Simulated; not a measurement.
# SnO2 (P4_2/mnm):V_O, thermodynamic levels from a 36-atom cell

Charge states of V_O in SnO2 (P4_2/mnm), set against the band edges. Model: a cell of 36 host atoms with 1 O taken out.

Method: place-levels on r2SCAN runs: charge-transition levels and formation energies with image-charge correction and potential alignment at the atomic sites; PAW set soft_1.

**Measured values to reproduce.**

“Study on the Photocatalytic Properties of Flower-Shaped SnO2” (2022, pmc:9565917) quotes from earlier work for SnO2, rutile (bulk crystal): band gap (experimental gap quoted from earlier work) 3.6 eV [literature value quoted in passing in the paper's theory part; sample, method and …].

Most raw output is cut from this account.

### 1. Set-up

The cell holds 35 atoms: 12 Sn and 23 O. Cell: a = 6.728 Å, b = 6.728 Å, c = 9.602 Å, α = 90.0°, β = 90.0°, γ = 90.0°. It derives from SnO2 (space group P4_2/mnm). Nearest the centre at fractional (0.500, 0.694, 0.500): Sn14 at 2.06 Å, Sn27 at 2.07 Å, Sn16 at 2.07 Å, O18 at 2.61 Å, O33 at 2.92 Å, O22 at 2.92 Å, O21 at 2.92 Å, O34 at 2.92 Å.

Structure file:

```xyz
35
Lattice="4.7578 4.7578 0.0000 -4.7578 4.7578 0.0000 0.0000 0.0000 9.6020" Properties=species:S:1:pos:R:3 pbc="T T T"
Sn   -2.3789    2.3789    1.6003
Sn    2.3789    2.3789    1.6003
Sn    0.0000    0.0000    0.0000
Sn    0.0000    4.7578    0.0000
O    -3.8345    3.8345    1.6003
O     0.9233    3.8345    1.6003
O    -0.9233    0.9233    1.6003
O    -0.9233    5.6810    1.6003
O     1.4556    1.4556    0.0000
O     1.4556    6.2134    0.0000
O    -1.4556    3.3022    0.0000
O     3.3022    3.3022    0.0000
Sn   -2.3789    2.3789    4.8010
Sn    2.3789    2.3789    4.8010
Sn    0.0000    0.0000    3.2007
Sn    0.0000    4.7578    3.2007
O    -3.8345    3.8345    4.8010
O     0.9233    3.8345    4.8010
O    -0.9233    0.9233    4.8010
O     1.4556    1.4556    3.2007
O     1.4556    6.2134    3.2007
O    -1.4556    3.3022    3.2007
O     3.3022    3.3022    3.2007
Sn   -2.3789    2.3789    8.0017
Sn    2.3789    2.3789    8.0017
Sn    0.0000    0.0000    6.4014
Sn    0.0000    4.7578    6.4014
O    -3.8345    3.8345    8.0017
O     0.9233    3.8345    8.0017
O    -0.9233    0.9233    8.0017
O    -0.9233    5.6810    8.0017
O     1.4556    1.4556    6.4014
O     1.4556    6.2134    6.4014
O    -1.4556    3.3022    6.4014
O     3.3022    3.3022    6.4014
```

Known beforehand: the electronic dielectric constant, (4.60, 4.60, 4.91), and the static one, (13.48, 13.48, 10.42), from a response run on this crystal (DFPT, PBEsol) at that run's own cell.

The cell's shortest repeat is 6.7 Å.

### 2. The runs of each charge state

A transition level is the Fermi level at which two charge states cost the same, so each charge needs its own total energy, at its own relaxed structure.

Each atom starts 0.05 Å or so off its site in a random direction: a symmetric start keeps its symmetry, and would miss off-centre moves and Jahn–Teller distortions. Forces are taken at one point at (¼, ¼, ¼). The cell holds 1 electron more than the neutral one, with a uniform background that keeps it neutral on the whole. The electron count is odd, so at least one spin is unpaired; this run locks the moment at 1 μB.

The sampling was tested on the host first: at the k-points planned (1x1x1 shifted 0.25 0.25 0.25) its energy lies 0.000 eV an atom from the dense-mesh value, under the bound of 0.02 eV set for this test; that bounds the host's error, not the defect's.

One of the inputs; charge, spin and start change from state to state.

File qm1_M1.relax/input.yaml:

```yaml
crystal:
  lattice:
    - [4.75775154, 4.75775154, 0.0]
    - [-4.75775154, 4.75775154, 0.0]
    - [0.0, 0.0, 3.20068146]
  atoms:
    - { symbol: Sn, position: [0.0, 0.5, 0.5] }
    - { symbol: Sn, position: [0.5, 0.0, 0.5] }
    - { symbol: Sn, position: [0.0, 0.0, 0.0] }
    - { symbol: Sn, position: [0.5, 0.5, 0.0] }
    - { symbol: O, position: [0.0, 0.80594277, 0.5] }
    - { symbol: O, position: [0.5, 0.30594277, 0.5] }
    - { symbol: O, position: [0.0, 0.19405723, 0.5] }
    - { symbol: O, position: [0.5, 0.69405723, 0.5] }
    - { symbol: O, position: [0.30594277, 0.0, 0.0] }
    - { symbol: O, position: [0.80594277, 0.5, 0.0] }
    - { symbol: O, position: [0.19405723, 0.5, 0.0] }
    - { symbol: O, position: [0.69405723, 0.0, 0.0] }
  supercell: [1, 1, 3]
  defects: [{ vacancy: 19 }]
total_charge: -1
basis:
  ecutwfc: 500
  xc_grid: 2
hamiltonian:
  xc: r2scan
  pseudopotentials: { kind: paw, paw: { folder: soft_1 } }
kpoints:
  mp_grid: { grid: [1, 1, 1], shift: [0.25, 0.25, 0.25] }
magnetization:
  spin_polarized: true
  initial_magnetization: 1
  spin_locking: { lock_magnetization: hard }
scf:
  occupations: { method: fixed }
  max_iter: 100
output:
  forces: true
  charged_corrections: { epsilon: [4.6, 4.6, 4.91], static_epsilon: [13.48, 13.48, 10.42] }
relax:
  f_tol: 0.02
  max_steps: 80
  random_displacement: { amplitude: 0.05, seed: 938 }
checkpoint:
  write: "../qm1_M1.relax.run"
  compress: false
  write_wavefunctions: true
  write_every: 100000
```

Run with:

```console
$ dft run input.yaml --threads 4 --pin off --max-ram 7536MiB --backend cpu --events-out ev --progress --plain --runs-dir out
```

The relaxed structure is kept and the sampling changed to a 2×2×2 shifted mesh.

The run of this state that the levels use, under r2SCAN:

File qm1_M1.point/input.yaml:

```yaml
crystal:
  checkpoint: "../qm1_M1.relax.run"
  host: checkpoint
total_charge: -1
basis:
  ecutwfc: 500
  xc_grid: 2
hamiltonian:
  xc: r2scan
  pseudopotentials: { kind: paw, paw: { folder: soft_1 } }
kpoints:
  mp_grid: { grid: [2, 2, 2], shift: [0.5, 0.5, 0.5] }
magnetization:
  spin_polarized: true
  initial_magnetization: 1
  spin_locking: { lock_magnetization: hard }
scf:
  occupations: { method: fermi_dirac, width: 0.01 }
  max_iter: 100
output:
  forces: true
  eigenvalues: true
  charged_corrections:
    epsilon: [4.6, 4.6, 4.91]
    static_epsilon: [13.48, 13.48, 10.42]
    defect_position: [0.5, 0.694057, 0.5]
  eigenstates: { localisation: true }
  populations: true
  efg: {}
  band_densities: [{ bands: [v1, v1] }, { bands: [c1, c1] }]
  write_density: true
  write_potential: true
  volumetric_format: npy
checkpoint:
  read: "../qm1_M1.relax.run"
  write: "../qm1_M1.point.run"
  compress: false
  write_wavefunctions: false
  write_every: 100000
```

Relaxations under r2SCAN at one point at (¼, ¼, ¼); times on 4 threads of Arm Neoverse V2, shared host:

```csv
charge,moment (μB),occupations,outcome,steps,largest displacement against the far atoms (Å),time
−1,1,fixed,converged,8,0.21,1.9 min
0,0,fixed,converged,5,0.06,31 s
+1,1,fixed,converged,6,0.12,79 s
+2,0,fixed,converged,6,0.28,36 s
```

Single points under r2SCAN at a 2×2×2 shifted mesh; times on 4 threads of Arm Neoverse V2, shared host:

```
charge  moment (μB)  occupations    outcome  time
    −1            1  fermi-dirac  converged  80 s
     0            0  fermi-dirac  converged  25 s
    +1            1  fermi-dirac  converged  65 s
    +2            0  fermi-dirac  converged  29 s
```

Distances (Å) from the ideal centre to the nearest atoms after relaxation with r2SCAN:

```
charge  moment (μB)       1.       2.       3.      4.      5.      6.
    −1            1  Sn 1.87  Sn 2.01  Sn 2.02  O 2.76  O 2.90  O 2.90
     0            0  Sn 2.00  Sn 2.00  Sn 2.01  O 2.66  O 2.88  O 2.88
    +1            1  Sn 2.12  Sn 2.12  Sn 2.18  O 2.52  O 2.85  O 2.86
    +2            0  Sn 2.25  Sn 2.25  Sn 2.33  O 2.36  O 2.82  O 2.83
```

### 3. Levels against the band edges, r2SCAN

A charged cell interacts with its images and the background, and its potential has another zero than the host's. place-levels removes the first by a point-charge model, screened by the static dielectric constant since the ions have relaxed around the charge, and the second by comparing potentials at atoms far from the defect.

The host is a run of the defect-free crystal in the same cutoffs, grids and k-points, so that basis and sampling errors cancel in part in the differences. Its band edges come from a run of the primitive cell that searches the zone for them. The host is run in a cell of 12 atoms on a matching mesh. Chemical potentials are energies per atom of O (O2 molecule), run with the same functional and cutoff.

File levels.point.yaml:

```yaml
host:
  run: host.point.run
  levels_from: { run: edges.point.run }
states: [qm1_M1.point.run, q0.point.run, qp1_M1.point.run, qp2.point.run]
geometry_from:
  qm1_M1.point.run: qm1_M1.relax.run
  q0.point.run: q0.relax.run
  qp1_M1.point.run: qp1_M1.relax.run
  qp2.point.run: qp2.relax.run
  host.point.run: host.relax.run
chemical_potentials:
  O:
    energy: -565.989614
    dataset: <sha256 of the dataset>
epsilon: [4.6, 4.6, 4.91]
static_epsilon: [13.48, 13.48, 10.42]
vertical:
  - { from: qm1_M1.point.run, to: qm1_M1.point_neutral.run }
  - { from: qp1_M1.point.run, to: qp1_M1.point_neutral.run }
  - { from: qp2.point.run, to: qp2.point_neutral.run }
```

Run with:

```console
$ dft place-levels levels.point.yaml -- --threads 4 --pin off --max-ram 7536MiB
```

Elapsed: 0.33 s, on 4 threads of Arm Neoverse V2, shared host.

Levels between the charges placed, in eV above the valence top:

|  | gap (eV) | (+2/+1) | (+1/0) | (0/−1) |
| --- | --- | --- | --- | --- |
| r2SCAN | 1.80 | 1.07 | 1.43 | 2.02 |

Corrections by state:

| charge | moment (μB) | image terms and alignment (eV) | band filling (eV) | ε used | over the lowest of its charge, as the program ranks them, band filling apart (eV) |
| --- | --- | --- | --- | --- | --- |
| +2 | 0.0 | 0.766 | - | principal values (10.42, 13.48, 13.48) | 0.000 |
| +1 | 1.0 | 0.100 | - | principal values (10.42, 13.48, 13.48) | 0.000 |
| 0 | 0.0 | 0.000 | - | - | 0.000 |
| −1 | 1.0 | 0.345 | -1.447 | principal values (10.42, 13.48, 13.48) | 0.000 |

The charged structures listed were also run neutral, and place-levels reads from each pair, by the potential or the spins, how wide the charge is by which they differ; that can be the carrier of either run.

```
charge  rms radius (Å)  spread where it is widest against the cell (Å)  wide from (Å)  reading
    +2             2.9                                            1.69           1.17     wide
    +1             2.6                                            1.53           1.17     wide
    −1             2.8                                            1.98           1.17     wide
```

The neutral runs of these pairs need not share the spin of the lowest neutral state, and very wide values only mean spread over the cell.

From the program's caveats on the states, each cut to its opening words:

- charge +2: it parts from the run at its places by a charge that spreads by about 1.7 Å along one vector (1.2 Å or more is wide), by its potential at epsilon [4.6, 4.6, [...]
- charge +2: its alignment with the host at atomic sites is doubtful: the mean over the far sites moves by +0.0617 eV from their farther parts to their nearer, more than [...]
- charge +2: the far atoms show a dipole or second moment of the defect's charge, for which the correction takes or leaves out 0.34 eV: further moments aren't read, and the [...]
- charge +2: its displacements don't fall off away from the defect: farther atoms stand 0.037 Å off the host's places
- charge +1 (1 μB): it parts from the run at its places by a charge that spreads by about 1.5 Å along one vector (1.2 Å or more is wide), by its potential at epsilon [4.6, 4.6, [...]
- charge +1 (1 μB): the far atoms show a dipole or second moment of the defect's charge, for which the correction takes or leaves out 0.07 eV: further moments aren't read, and the [...]
- charge +1 (1 μB): its displacements don't fall off away from the defect: farther atoms stand 0.024 Å off the host's places
- charge +1 (1 μB), −1 (1 μB): flagged: stability check not made
- charge 0: its displacements don't fall off away from the defect: farther atoms stand 0.023 Å off the host's places
- charge −1 (1 μB): it parts from the run at its places by a charge that spreads by about 2 Å along one vector (1.2 Å or more is wide), by its potential at epsilon [4.6, 4.6, [...]
- charge −1 (1 μB): a band-filling correction moves a carrier to the host's band edge, which changes its energy by -1.447 eV
- charge −1 (1 μB): the far atoms show a dipole or second moment of the defect's charge, for which the correction takes or leaves out 0.063 eV: further moments aren't read, and [...]

The host's formation energy from the elements is -1.867 eV per atom; it sets how far the chemical potentials can move.

Limit set by the element alone; other compounds of these elements are not counted. Chemical potentials from the elements' reference states: O 0.00 eV, Sn -5.60 eV. Formation energies (O-rich), with the Fermi level at the valence top and at the conduction bottom (gap 1.80 eV):

```
charge  at valence top (eV)  at conduction bottom (eV)  correction included (eV)
    +2                 2.11                       5.70                      0.77
    +1                 3.19                       4.98                      0.10
     0                 4.62                       4.62                      0.00
    −1                 6.63                       4.84                     -1.10
```

(Fermi level (eV), lowest formation energy (eV)): (0.00, 2.11), (0.16, 2.44), (0.33, 2.76), (0.49, 3.09), (0.65, 3.42), (0.82, 3.74), (0.98, 4.07), (1.14, 4.33), (1.31, 4.49), (1.47, 4.62), (1.63, 4.62), (1.80, 4.62)

Limit set by the element alone; other compounds of these elements are not counted. Chemical potentials from the elements' reference states: Sn 0.00 eV, O -2.80 eV. Formation energy by charge state (Sn-rich; gap 1.80 eV):

```
charge  at valence top (eV)  at conduction bottom (eV)  correction included (eV)
    +2                -0.69                       2.90                      0.77
    +1                 0.38                       2.18                      0.10
     0                 1.81                       1.81                      0.00
    −1                 3.83                       2.03                     -1.10
```

Fermi level (eV), lowest formation energy (eV) and a bar from the least value:
```
     0.00      -0.69 
     0.16      -0.36 ####
     0.33      -0.04 ########
     0.49       0.29 ############
     0.65       0.62 ################
     0.82       0.94 ####################
     0.98       1.27 #######################
     1.14       1.53 ###########################
     1.31       1.69 #############################
     1.47       1.81 ##############################
     1.63       1.81 ##############################
     1.80       1.81 ##############################
```

### 4. The same at the relaxations' own k-points

The relaxations' own energies give the levels at their sampling, for comparison.

File levels.relax_mesh.yaml:

```yaml
host:
  run: host.relax.run
  levels_from: { run: edges.relax.run }
states: [qm1_M1.relax.run, q0.relax.run, qp1_M1.relax.run, qp2.relax.run]
chemical_potentials:
  O:
    energy: -565.989614
    dataset: <sha256 of the dataset>
```

Run with:

```console
$ dft place-levels levels.relax_mesh.yaml -- --threads 4 --pin off --max-ram 7536MiB
```

Elapsed: 0.11 s, on 4 threads.

Levels between neighbouring charges, in eV above the valence top:

```csv
,gap (eV),(+2/+1),(+1/0),(0/−1)
"one point at (¼, ¼, ¼)",1.80,1.08,1.43,2.02
a 2×2×2 shifted mesh,1.80,1.07,1.43,2.02
```

Going from one point at (¼, ¼, ¼) to a 2×2×2 shifted mesh moves the levels that carry no band-filling term by up to 0.00 eV and formation energies against the elements by up to 0.01 eV; band-filling terms, which differ between samplings, are in these energies.

### 5. What came out

| Property | Result |
| --- | --- |
| gap of the host | 1.80 eV (r2SCAN) |
| level (plus 2/plus 1) | 1.07 eV above the valence top |
| level (plus 1/0) | 1.43 eV above the valence top |
| level (0/minus 1) | 2.02 eV above the valence top, past the conduction bottom (3.46 eV above the valence top without the band-filling term) |
| lowest of the charges placed, just above the valence top (0.02 eV) | +2 |
| lowest of the charges placed, just below the conduction bottom (0.02 eV) | 0 |
| lowest formation energy at mid-gap of the charges run, O-rich | 3.91 eV |
| lowest formation energy at mid-gap of the charges run, Sn-rich | 1.11 eV |

**Reading.** Of the charges placed (−1, 0, +1 and +2), the lowest changes at 1.07 eV (+2/+1) and 1.43 eV (+1/0) above the valence top, in a gap of 1.80 eV. Charges above +2 were not placed, so these runs say nothing of levels that involve them. States placed: +2 at 0 μB; +1 at 1 μB; 0 at 0 μB; −1 at 1 μB. Other spin states or structures, where not listed, weren't placed. The program finds carriers beyond a band edge of the host and adds a band-filling term at charge −1 (-1.45 eV); steps to such a charge show no bound level, and a defect level inside a band would be read the same way. Going from one point at (¼, ¼, ¼) to a 2×2×2 shifted mesh moves the levels that carry no band-filling term by up to 0.00 eV and formation energies against the elements by up to 0.01 eV; band-filling terms, which differ between samplings, are in these energies. The program doubts the alignment of potentials for at least one state, a sign that the cell is small. Keep in mind: the images are only 6.7 Å apart; r2SCAN makes the gap too small and tends to spread out bound carriers; where a gas molecule sets a chemical potential or the host's formation energy, its binding is uncorrected; spin–orbit coupling, which can matter with heavy atoms, is left out; force components of up to 0.19 eV/Å remain in a run at the final settings.

Comparison with the measured values:

```
                             quantity  measured           r2SCAN
band gap (least gap of the host) (eV)       3.6  1.80 (-1.80 eV)
```

Measured values from pmc:9565917 (2022).

How well it matches: The band gap is off by -1.80 eV. Local and semilocal functionals usually give gaps below the measured ones. Spin-orbit coupling, left out here, can change the gap with such heavy elements. Zero-point and thermal motion shift the measured gap.

[Logs are printed without paths, hosts, clocks, repeated set-up lines and the standing remarks that a program may print on its own settings, such as how far it seeks lower states.]

[Hosts, paths, dates, database ids (printed as entryN), source tags and the programs' standing remarks are cut or masked in the printed files.]

[Where a table of states has a column of steps, it counts the stored structures, which are thinned; the runs took as many ionic steps or more.]

[A defect's name tells the site on which it was built; relaxed atoms can leave that site.]

[For some hosts the program warned that the k-mesh of the response run may be too coarse for force constants and the static dielectric constant; such warnings are not shown here.]
